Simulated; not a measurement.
**B_Si (+1) in a 108-atom cell of SiC (P6_3mc)**

How does the lattice of SiC (P6_3mc) respond to B_Si at charge +1, and which states lie at the filling edge? The model is a cell of 108 host atoms with 1 Si taken out and 1 B put in.

Program: an electronic-structure code. Level of theory: plane-wave PAW DFT, r2SCAN; relaxation and single points of a defect supercell at fixed charge in a uniform background. Results are calculated unless marked as measured.

## Step 1: Set-up

The cell holds 108 atoms: 53 Si, 54 C and 1 B. Its edges and angles: a = 9.236 Å, b = 9.236 Å, c = 15.108 Å, α = 90.0°, β = 90.0°, γ = 120.0°. It derives from SiC (space group P6_3mc). Nearest the centre at fractional (0.667, 0.667, 0.500): B101 at 0.00 Å, C71 at 1.89 Å, C107 at 1.89 Å, C59 at 1.89 Å, C104 at 1.89 Å, Si77 at 3.08 Å, Si53 at 3.08 Å, Si5 at 3.08 Å. The cell carries charge +1.

Screening for the image-charge correction: ε∞ = (7.09, 7.09, 7.35), ε0 = (10.43, 10.43, 10.95), computed on the host (DFPT, PBEsol, on the r2SCAN cell), and a cell off the functional's own equilibrium shifts the ionic part.

The cell's shortest repeat is 9.2 Å.

The run is spin-polarised, with the moment locked to 2 μB.

## Step 2: Relaxation, r2SCAN

Each atom starts 0.05 Å or so off its site in a random direction: a symmetric start keeps its symmetry, and would miss off-centre moves and Jahn–Teller distortions. Forces are taken at one point at (¼, ¼, ¼). The cell holds 1 electron fewer than the neutral one, with a uniform background that keeps it neutral on the whole. The moment is locked at 2 μB to get this spin state; other moments, where tried, are runs of their own.

Contents of qp1_M2.relax/input.yaml:

```yaml
crystal:
  lattice:
    - [3.07866498, 0.0, 0.0]
    - [-1.53933249, 2.66620208, 0.0]
    - [0.0, 0.0, 15.1078644]
  atoms:
    - { symbol: Si, position: [0.33333333, 0.66666667, 0.8329854] }
    - { symbol: Si, position: [0.66666667, 0.33333333, 0.3329854] }
    - { symbol: Si, position: [0.66666667, 0.33333333, 0.66650102] }
    - { symbol: Si, position: [0.33333333, 0.66666667, 0.16650102] }
    - { symbol: Si, position: [0.0, 0.0, 0.49972248] }
    - { symbol: Si, position: [0.0, 0.0, 0.99972248] }
    - { symbol: C, position: [0.0, 0.0, 0.87436694] }
    - { symbol: C, position: [0.0, 0.0, 0.37436694] }
    - { symbol: C, position: [0.33333333, 0.66666667, 0.70799668] }
    - { symbol: C, position: [0.66666667, 0.33333333, 0.20799668] }
    - { symbol: C, position: [0.66666667, 0.33333333, 0.54152848] }
    - { symbol: C, position: [0.33333333, 0.66666667, 0.04152848] }
  supercell: [3, 3, 1]
  defects: [{ substitution: { at: 100, symbol: B } }]
total_charge: 1
basis:
  ecutwfc: 500
  xc_grid: 2
hamiltonian:
  xc: r2scan
  pseudopotentials: { kind: paw, paw: { folder: soft_1 } }
kpoints:
  mp_grid: { grid: [1, 1, 1], shift: [0.25, 0.25, 0.25] }
magnetization:
  spin_polarized: true
  initial_magnetization: 2
  spin_locking: { lock_magnetization: hard }
scf:
  occupations: { method: fixed }
  max_iter: 100
output:
  forces: true
  charged_corrections:
    epsilon: [7.09, 7.09, 7.35]
    static_epsilon: [10.43, 10.43, 10.95]
relax:
  f_tol: 0.02
  max_steps: 80
  random_displacement: { amplitude: 0.05, seed: 1658 }
checkpoint:
  write: "../qp1_M2.relax.run"
  compress: false
  write_wavefunctions: true
  write_every: 100000
```

The run is started by

```sh
$ dft run input.yaml --threads 4 --pin off --max-ram 15073MiB --backend cpu --events-out ev --progress --plain --runs-dir out
```

Numbers of over 12 decimals in the logs are rounded to 6 here.

The log of the run:

```text
[... repeated set-up lines and file paths are left out, and long positions are rounded to six places ...]
Warning: This run holds its total moment fixed (magnetization.spin_locking.lock_magnetization: hard) and mixes its density by anderson or broyden (scf.mixing.algorithm, typed or taken by auto). [...]
Engine: dft, aarch64-unknown-linux-gnu
Pseudopotentials: kind: paw
Pseudopotential: Si, paw, valence charge 4, recommended cutoff 500 eV (meta_gga), soft_1/Si.paw
Pseudopotential: C, paw, valence charge 4, recommended cutoff 500 eV (meta_gga), soft_1/C.paw
Pseudopotential: B, paw, valence charge 3, recommended cutoff 500 eV (meta_gga), soft_1/B.paw
Functional definition: r2SCAN
  parameter k0 = 0.174
  parameter k1 = 0.065
  parameter a1 = 4.9479
  exchange = r2scan_x(k0 = k0, k1 = k1, a1 = a1)
  correlation = r2scan_c
Crystal: 108 atoms, lattice volume = 1116.095 Å³
Basis set: ecut = 500 eV, 28399 PW (Γ), exchange–correlation on 144×144×240 points (8 copies of the dense FFT grid, shifted against one another)
Bands: 324, of which v1, the nominal top of the filled ones, is band 215 counted from 1 (214 counted from 0)
Symmetry: 1 space group operations
k-points: 1
Non-local potential: Si, projectors of the file, l = 0: 2, l = 1: 2, l = 2: 1
Non-local potential: C, projectors of the file, l = 0: 2, l = 1: 2, l = 2: 1
Non-local potential: B, projectors of the file, l = 0: 2, l = 1: 2, l = 2: 1
PAW form: soft (Blöchl's): semilocal exchange-correlation on the pseudo side does not see the compensation charge
PAW frozen core: Si, regenerated for the run's functional (the file was generated under x = pbe(κ = 0.804, μ = 0.219515), c = pbe(β = 0.066725))
PAW frozen core: C, regenerated for the run's functional (the file was generated under x = pbe(κ = 0.804, μ = 0.219515), c = pbe(β = 0.066725))
PAW frozen core: B, regenerated for the run's functional (the file was generated under x = pbe(κ = 0.804, μ = 0.219515), c = pbe(β = 0.066725))
PAW one-centre angular grid: Si, 302 points (default); XC on 160 Gauss nodes
PAW one-centre angular grid: C, 302 points (default); XC on 219 of its mesh's 2255 points in the sphere
PAW one-centre angular grid: B, 302 points (default); XC on 223 of its mesh's 2233 points in the sphere
Initial density: superposition of atomic densities (chi_scale 0.1, normalization cell)
Starting moments: Σ|m| = 2 μB on 108 of 108 sites
Initial wavefunctions: pseudopotential atomic-orbital guess
Functional: x = r2scan, c = r2scan; τ floored in thin density (d = 2e-4 eV/Å³)
SCF iter   1: F=—  HF=-47727.497410 eV  |F-HF|=—  |Δ(HF+E_count)|=         —  Δρ=7.22e-2 (↑7.22e-2 ↓7.07e-2)  dr2=2.82e2  dr2_τ=7.29e0  dr2_m=4.00e-2  M=2.000 μB ∫|m|=2.003 μB  β_m=1.20  ethr=3.10e-3  ⟨swp⟩=5.0  Hψ=2215  notcnv=0  defer=210
preconditioner: auto → Resta (q_TF=auto, 2.327 Å⁻¹)  ε∞=3.8  [insulator: Δε(μ)=0.124 eV  Ē_g=13.657 eV  n_scr=244 (ndim 8)  ℏωp=23.0 eV  f_vac=0.000  ε∞_Penn≈3.8]
spin=Collinear: Resta preconditioning applied to the charge; magnetization (m = ρ↑ − ρ↓) channel mixes plain (no charge-response kernel on spin).
SCF iter   2: F=—  HF=-47671.687136 eV  |F-HF|=—  |Δ(HF+E_count)|=    5.58e1  Δρ=4.17e-2 (↑4.17e-2 ↓4.13e-2)  dr2=9.18e1  dr2_τ=3.85e-1  dr2_m=2.61e-3  M=2.000 μB ∫|m|=2.243 μB  β_m=1.20  ethr=3.10e-3  ⟨swp⟩=3.0  Hψ=1103  notcnv=0  defer=214  κ⁻¹=1.0e0(r=1)
SCF iter   3: F=—  HF=-47654.764192 eV  |F-HF|=—  |Δ(HF+E_count)|=    1.69e1  Δρ=1.57e-2 (↑1.57e-2 ↓1.57e-2)  dr2=7.82e0  dr2_τ=3.46e-2  dr2_m=1.89e-3  M=2.000 μB ∫|m|=2.390 μB  β_m=1.20  ethr=3.10e-3  ⟨swp⟩=3.0  Hψ=883  notcnv=0  defer=214  κ⁻¹=6.1e-2(r=2)
SCF iter   4: F=—  HF=-47655.486985 eV  |F-HF|=—  |Δ(HF+E_count)|=   7.23e-1  Δρ=1.04e-2 (↑1.04e-2 ↓1.03e-2)  dr2=2.73e0  dr2_τ=1.48e-2  dr2_m=6.45e-4  M=2.000 μB ∫|m|=2.325 μB  β_m=1.20  ethr=1.82e-3  ⟨swp⟩=2.5  Hψ=978  notcnv=0  defer=214  κ⁻¹=4.7e-3(r=3)
SCF iter   5: F=—  HF=-47655.903790 eV  |F-HF|=—  |Δ(HF+E_count)|=   4.17e-1  Δρ=2.33e-3 (↑2.29e-3 ↓2.33e-3)  dr2=1.80e-1  dr2_τ=1.47e-3  dr2_m=9.65e-4  M=2.000 μB ∫|m|=2.255 μB  β_m=1.20  ethr=6.34e-4  ⟨swp⟩=2.0  Hψ=446  notcnv=0  defer=214  κ⁻¹=8.3e-4(r=4)
SCF iter   6: F=—  HF=-47655.951412 eV  |F-HF|=—  |Δ(HF+E_count)|=   4.76e-2  Δρ=7.94e-4 (↑7.75e-4 ↓7.94e-4)  dr2=2.54e-2  dr2_τ=1.62e-4  dr2_m=2.54e-4  M=2.000 μB ∫|m|=2.267 μB  β_m=1.20  ethr=4.18e-5  ⟨swp⟩=3.0  Hψ=876  notcnv=0  defer=214  κ⁻¹=7.4e-5(r=5)
SCF iter   7: F=—  HF=-47655.953570 eV  |F-HF|=—  |Δ(HF+E_count)|=   2.16e-3  Δρ=5.54e-4 (↑5.53e-4 ↓5.54e-4)  dr2=7.92e-3  dr2_τ=8.50e-5  dr2_m=2.34e-5  M=2.000 μB ∫|m|=2.271 μB  β_m=1.20  ethr=5.91e-6  ⟨swp⟩=3.5  Hψ=824  notcnv=0  defer=214  κ⁻¹=3.0e-5(r=6)
SCF iter   8: F=—  HF=-47655.954747 eV  |F-HF|=—  |Δ(HF+E_count)|=   1.18e-3  Δρ=2.64e-4 (↑2.57e-4 ↓2.64e-4)  dr2=1.82e-3  dr2_τ=1.09e-5  dr2_m=8.41e-6  M=2.000 μB ∫|m|=2.278 μB  β_m=1.20  ethr=1.84e-6  ⟨swp⟩=2.5  Hψ=1080  notcnv=0  defer=214  κ⁻¹=4.9e-6(r=7)
SCF iter   9: F=—  HF=-47655.955467 eV  |F-HF|=—  |Δ(HF+E_count)|=   7.20e-4  Δρ=9.14e-5 (↑9.14e-5 ↓9.04e-5)  dr2=3.27e-4  dr2_τ=2.07e-6  dr2_m=2.55e-6  M=2.000 μB ∫|m|=2.275 μB  β_m=1.20  ethr=4.24e-7  ⟨swp⟩=2.5  Hψ=985  notcnv=0  defer=214  κ⁻¹=1.4e-6(r=8)
SCF iter  10: F=—  HF=-47655.955580 eV  |F-HF|=—  |Δ(HF+E_count)|=   1.13e-4  Δρ=3.17e-5 (↑2.75e-5 ↓3.17e-5)  dr2=4.24e-5  dr2_τ=2.91e-7  dr2_m=5.77e-7  M=2.000 μB ∫|m|=2.273 μB  β_m=1.20  ethr=7.60e-8  ⟨swp⟩=2.5  Hψ=779  notcnv=0  defer=214  κ⁻¹=6.5e-7(r=8)
SCF iter  11: F=—  HF=-47655.955578 eV  |F-HF|=—  |Δ(HF+E_count)|=   2.06e-6  Δρ=1.63e-5 (↑1.50e-5 ↓1.63e-5)  dr2=1.04e-5  dr2_τ=5.90e-8  dr2_m=1.09e-7  M=2.000 μB ∫|m|=2.274 μB  β_m=1.20  ethr=2.33e-9  ⟨swp⟩=4.0  Hψ=1644  notcnv=0  κ⁻¹=2.2e-6(r=8)
SCF iter  12: F=-47655.955576 eV  HF=-47655.955576 eV  |F-HF|=6.17e-7  |Δ(HF+E_count)|=   1.84e-6  Δρ=8.34e-6 (↑7.97e-6 ↓8.34e-6)  dr2=2.22e-6  dr2_τ=1.53e-8  dr2_m=2.65e-8  M=2.000 μB ∫|m|=2.274 μB  ethr=2.33e-9  ⟨swp⟩=3.0  Hψ=1450  notcnv=0
SCF 1 converged in 12 iterations: F = -47655.955576 eV  dr2 = 2.22e-6
  greatest PAW one-centre occupation: 0.669 electrons in one spin orbital (limit 2), on the C atom at site 80 (counted from 0), in its partial waves of l = 0
relax step   1: F+E_penalty+E_count = -47655.95557567 eV  Δ(F+E_penalty+E_count) = +0.000e0 eV  max|allowed force component| = 2.701e0 eV/Å  Δτ_max = 0.0000 Å  (12 SCF iters, dr2 threshold 1.00e-5 eV, accepted)
[... the SCF cycles and remarks between the steps are left out from here to the last step ...]
[...]
SCF iter   3: F=—  HF=-47659.888963 eV  |F-HF|=—  |Δ(HF+E_count)|=   8.77e-5  Δρ=4.32e-5 (↑4.32e-5 ↓3.51e-5)  dr2=5.62e-5  dr2_τ=2.17e-7  dr2_m=4.72e-7  M=2.000 μB ∫|m|=2.274 μB  β_m=1.20  ethr=7.13e-8  ⟨swp⟩=2.0  Hψ=778  notcnv=0  defer=206  κ⁻¹=2.3e-1(r=2)
SCF iter   4: F=—  HF=-47659.888529 eV  |F-HF|=—  |Δ(HF+E_count)|=   4.34e-4  Δρ=1.60e-5 (↑1.58e-5 ↓1.60e-5)  dr2=9.42e-6  dr2_τ=3.91e-8  dr2_m=1.78e-7  M=2.000 μB ∫|m|=2.274 μB  β_m=1.20  ethr=1.31e-8  ⟨swp⟩=2.0  Hψ=787  notcnv=0  defer=206  κ⁻¹=1.6e-2(r=3)
SCF iter   5: F=—  HF=-47659.888529 eV  |F-HF|=—  |Δ(HF+E_count)|=   3.97e-7  Δρ=6.46e-6 (↑5.42e-6 ↓6.46e-6)  dr2=8.48e-7  dr2_τ=1.04e-8  dr2_m=6.60e-8  M=2.000 μB ∫|m|=2.274 μB  β_m=1.20  ethr=2.19e-9  ⟨swp⟩=2.0  Hψ=863  notcnv=0  defer=206  κ⁻¹=3.0e-3(r=4)
SCF iter   6: F=—  HF=-47659.888529 eV  |F-HF|=—  |Δ(HF+E_count)|=   3.31e-7  Δρ=3.38e-6 (↑3.17e-6 ↓3.38e-6)  dr2=2.98e-7  dr2_τ=1.72e-9  dr2_m=4.02e-9  M=2.000 μB ∫|m|=2.274 μB  β_m=1.20  ethr=1.97e-10  ⟨swp⟩=2.0  Hψ=852  notcnv=0  defer=206  κ⁻¹=4.7e-4(r=5)
SCF iter   7: F=—  HF=-47659.888529 eV  |F-HF|=—  |Δ(HF+E_count)|=   9.74e-8  Δρ=1.58e-6 (↑1.58e-6 ↓1.58e-6)  dr2=7.17e-8  dr2_τ=4.12e-10  dr2_m=9.97e-10  M=2.000 μB ∫|m|=2.274 μB  β_m=1.20  ethr=2.33e-11  ⟨swp⟩=2.0  Hψ=1946  notcnv=0  κ⁻¹=9.7e-5(r=6)
SCF iter   8: F=-47659.888529 eV  HF=-47659.888529 eV  |F-HF|=3.84e-9  |Δ(HF+E_count)|=   2.23e-8  Δρ=7.30e-7 (↑7.28e-7 ↓7.30e-7)  dr2=1.62e-8  dr2_τ=8.65e-11  dr2_m=4.11e-10  M=2.000 μB ∫|m|=2.274 μB  ethr=1.67e-11  ⟨swp⟩=3.0  Hψ=1346  notcnv=0
SCF 7 converged in 8 iterations: F = -47659.888529 eV  dr2 = 1.62e-8
relax step   7: F+E_penalty+E_count = -47659.88852938 eV  Δ(F+E_penalty+E_count) = -3.183e-4 eV  max|allowed force component| = 1.513e-2 eV/Å  Δτ_max = 0.0059 Å  (8 SCF iters, accepted)
NSCF: frozen V_eff on 1 k-points
the band table was solved once a step of the walk had ended and its energy, with any forces and stress, was formed, with the checks that follow a solve (3524 applications of the Hamiltonian). They found nothing against the state; [...]
iter 1 solved again at ethr=3.77e-12 eV; its pass at ethr=3.10e-3 eV (dr2=1.62e-8 eV) is discarded
SCF iter   1: F=—  HF=-47659.888529 eV  |F-HF|=—  |Δ(HF+E_count)|=         —  Δρ=7.30e-7 (↑7.28e-7 ↓7.30e-7)  dr2=1.62e-8  dr2_τ=8.66e-11  dr2_m=4.07e-10  M=2.000 μB ∫|m|=2.274 μB  β_m=1.20  ethr=3.77e-12  ⟨swp⟩=1.0  Hψ=1800  notcnv=0
SCF iter   2: F=-47659.888529 eV  HF=-47659.888529 eV  |F-HF|=3.08e-9  |Δ(HF+E_count)|=   2.93e-9  Δρ=5.28e-7 (↑5.28e-7 ↓5.26e-7)  dr2=8.54e-9  dr2_τ=3.72e-11  dr2_m=2.18e-11  M=2.000 μB ∫|m|=2.274 μB  ethr=3.77e-12  ⟨swp⟩=2.0  Hψ=1086  notcnv=0
SCF 8 converged in 2 iterations: F = -47659.888529 eV  dr2 = 8.54e-9
NSCF: frozen V_eff on 1 k-points
the band table was solved once a step of the walk had ended and its energy, with any forces and stress, was formed, with the checks that follow a solve (2077 applications of the Hamiltonian). They found nothing against the state; [...]
SCF converged after 2 iterations
Stability not checked: this state was not tested for a lower state beside it, because the mixer in use, unlike msr1, does not test its closes by its own steps (another_mixer; see scf.mixing.algorithm and scf.lower_state_search)
Magnetization: 2.0000 μB (216.0000 up, 214.0000 down)
Absolute magnetization: 2.2803 μB (∫|ρ↑−ρ↓|, with the PAW one-centre terms)
Spin contamination: 0.0028 ħ² per cell (⟨S²⟩ above its minimum at these occupations)
Per-site moments (μB) at R_I (Å): [(0.000247322, 0.776818), (0.000441089, 0.776125), (1.3796254160343628e-6, 0.776710), [... 105 left out ...]
Free energy (F): -47659.888529 eV
Harris-Foulkes:  -47659.888529 eV  (|F-HF|=3.08e-9)
Internal energy: -47659.888529 eV  (E = F + TS)
E sigma→0 (E₀):  -47659.888529 eV
Fermi energy:    9.054739 (↑ 9.054739, ↓ 8.890341) eV
--- Per-component energies (eV) ---
  E_band       = 1321.200690
  E_kinetic    = 7167.678142
  E_local      = -5131.570635  (includes V_loc(G=0)·N_el)
  E_nonlocal   = 2362.518891
  E_hartree    = 1726.479518
  E_xc         = -5435.682779
  E_vxc        = -6322.998010  (∫ρ·V_xc dr)
  E_paw        = -33032.384469  (= ΣΔE_a)
  E_vpaw       = -502.163048  (= ΣTr[D̂ρ^β])
  E_aug_tail   = 0.000790  (compensation charges beyond the density's cutoff)
  E_vtau       = 294.775583  (kinetic-family band-sum trace: ∫τ·v_τ [+ j·A + Jᵃ·Aᵃ] dr)
  E_ewald      = -15311.520803
  E_core_change = -5.407186  (= ΣΔE_core)
  E_smearing   = -0.000000  (= −TS)
  E_closure    = -0.000000  (closes the sum)
  E_deformation_potential = 17.977837  (in the stress; not in F)
  Σ components = -47659.888529   (vs F -47659.888529, Δ=0.00e0)
--- Forces (eV/Å), atoms counted from 1 ---
  atom   1  Si     0.00156090    -0.00020279    -0.00137591
  atom   2  Si    -0.00150296     0.00049601     0.00134106
  [... 2 atoms left out ...]
  atom   5  Si    -0.00260218    -0.00355020     0.00150025
  [... 47 atoms left out ...]
  atom  53  Si     0.00165785    -0.00159107     0.00099343
  [... 5 atoms left out ...]
  atom  59  C     -0.00362562     0.00012873     0.01132118
  [... 5 atoms left out ...]
  atom  65  Si     0.00054946    -0.00226122    -0.00397322
  [... 5 atoms left out ...]
  atom  71  C     -0.00535914     0.00570353     0.01009023
  [... 5 atoms left out ...]
  atom  77  Si     0.00308538    -0.00073176    -0.00146412
  [... 11 atoms left out ...]
  atom  89  Si     0.00083559    -0.00156386     0.00094906
  [... 11 atoms left out ...]
  atom 101  B      0.00432196    -0.00460341    -0.01543710
  [... 2 atoms left out ...]
  atom 104  C     -0.00057035     0.00210567     0.01034081
  [... 2 atoms left out ...]
  atom 107  C      0.00380288     0.00810389     0.01122710
  [... 1 atom left out ...]
  max |Σ_I F_I| component: 3.55e-2 eV/Å
--- Charged-cell corrections in eV (Makov–Payne, q = +1.000 e, ε = [10.430, 10.430, 10.950]) ---
  F (periodic)     = -47659.888529  (uncorrected; the corrections below are reported, never added to it)
  E_corr1          = +0.166523  (monopole, q²α_M/2ε̄L, of the cell on which ε is isotropic)
  F Makov-Payne    = -47659.722007  (F + E_corr1; no measured alignment; for a localised charge, not one spread in a band: unchecked)
  no potential alignment in this run, which stands beside a crystal: run the host's input off dft write-host-input, and read the two finished runs by dft place-levels (neither reads a slab, a wire or a sheet, whose cell leaves a vacuum)
--- Band table (eV) ---
  k-point 0 ↑: bands = ["-6.5088", "-6.2267", "-6.0388", "-6.0026", [... 316 left out ...] "17.9815", "17.9996", "18.0519", "18.0851"]
  k-point 0 ↓: bands = ["-6.4840", "-6.1980", "-6.0124", "-5.9760", [... 316 left out ...] "18.0109", "18.0235", "18.0727", "18.1062"]
--- Relaxed structure (7 steps of the walk, 7 accepted, 0 SCFs on fresh bases) ---
  F+E_penalty+E_count = -47659.88852938 eV   max|allowed force component| = 1.513e-2 eV/Å
  atoms:
    - { symbol: Si, position: [0.112115, 0.220913, 0.832501] }
    - { symbol: Si, position: [0.221067, 0.111608, 0.332917] }
    [... 2 atoms left out ...]
    - { symbol: Si, position: [-0.003747, -0.003241, 0.499323] }
    [... 47 atoms left out ...]
    - { symbol: Si, position: [0.335812, 0.336419, 0.499273] }
    [... 5 atoms left out ...]
    - { symbol: C, position: [0.561690, 0.459220, 0.538163] }
    [... 5 atoms left out ...]
    - { symbol: Si, position: [0.335617, 0.665526, 0.499365] }
    [... 5 atoms left out ...]
    - { symbol: C, position: [0.560122, 0.772130, 0.538828] }
    [... 5 atoms left out ...]
    - { symbol: Si, position: [0.667208, -0.002882, 0.499298] }
    [... 11 atoms left out ...]
    - { symbol: Si, position: [0.666650, 0.337036, 0.499178] }
    [... 11 atoms left out ...]
    - { symbol: B, position: [0.670136, 0.664818, 0.498873] }
    [... 2 atoms left out ...]
    - { symbol: C, position: [0.666160, 0.666403, 0.382381] }
    [... 2 atoms left out ...]
    - { symbol: C, position: [0.872535, 0.770396, 0.538150] }
    [... 1 atom left out ...]
```

It took 6.8 min on 4 threads of Arm Neoverse V2, shared host; peak memory 5.3 GiB.

The steps of the relaxation:

```
step  energy less that of the first step (eV)  largest force component (eV/Å)
   1                                   0.0000                          2.7013
   2                                  -2.9674                          1.4049
   3                                  -3.9112                          0.3676
   4                                  -3.9258                          0.2323
   5                                  -3.9314                          0.0890
   6                                  -3.9326                          0.0310
   7                                  -3.9330                          0.0151
```

The atoms that moved most (Å, from the sites as typed, ahead of the random displacement, the mean shift of all atoms taken out):

```
atom      dx      dy      dz  length
C107  -0.119  -0.055  -0.046   0.139
 C59  -0.014   0.122  -0.046   0.132
C104  -0.006   0.002   0.126   0.126
 C71   0.066  -0.041  -0.036   0.086
Si50  -0.022   0.030   0.037   0.053
Si98  -0.036   0.001   0.036   0.051
Si51   0.003   0.025  -0.036   0.044
Si62   0.003  -0.004   0.041   0.041
```

The largest force component ends at 0.0151 eV/Å, within the tolerance of 0.02 eV/Å. The energy fell by 3.93 eV, counted from the randomly displaced start.

Neighbours of B101 at the end:

```
atom  distance (Å)
C107         1.725
 C59         1.749
C104         1.761
 C71         1.840
Si29         3.003
Si89         3.011
Si98         3.013
Si50         3.024
Si99         3.035
 Si5         3.039
Si51         3.041
Si53         3.061
Si62         3.063
Si63         3.071
Si77         3.083
```

(Continued in part 2 of 2.)

[Logs are printed without paths, hosts, clocks, repeated set-up lines and the standing remarks that a program may print on its own settings, such as how far it seeks lower states.]

[Hosts, paths, dates, database ids (printed as entryN), source tags and the programs' standing remarks are cut or masked in the printed files.]

[A defect's name tells the site on which it was built; relaxed atoms can leave that site.]

[For some hosts the program warned that the k-mesh of the response run may be too coarse for force constants and the static dielectric constant; such warnings are not shown here.]
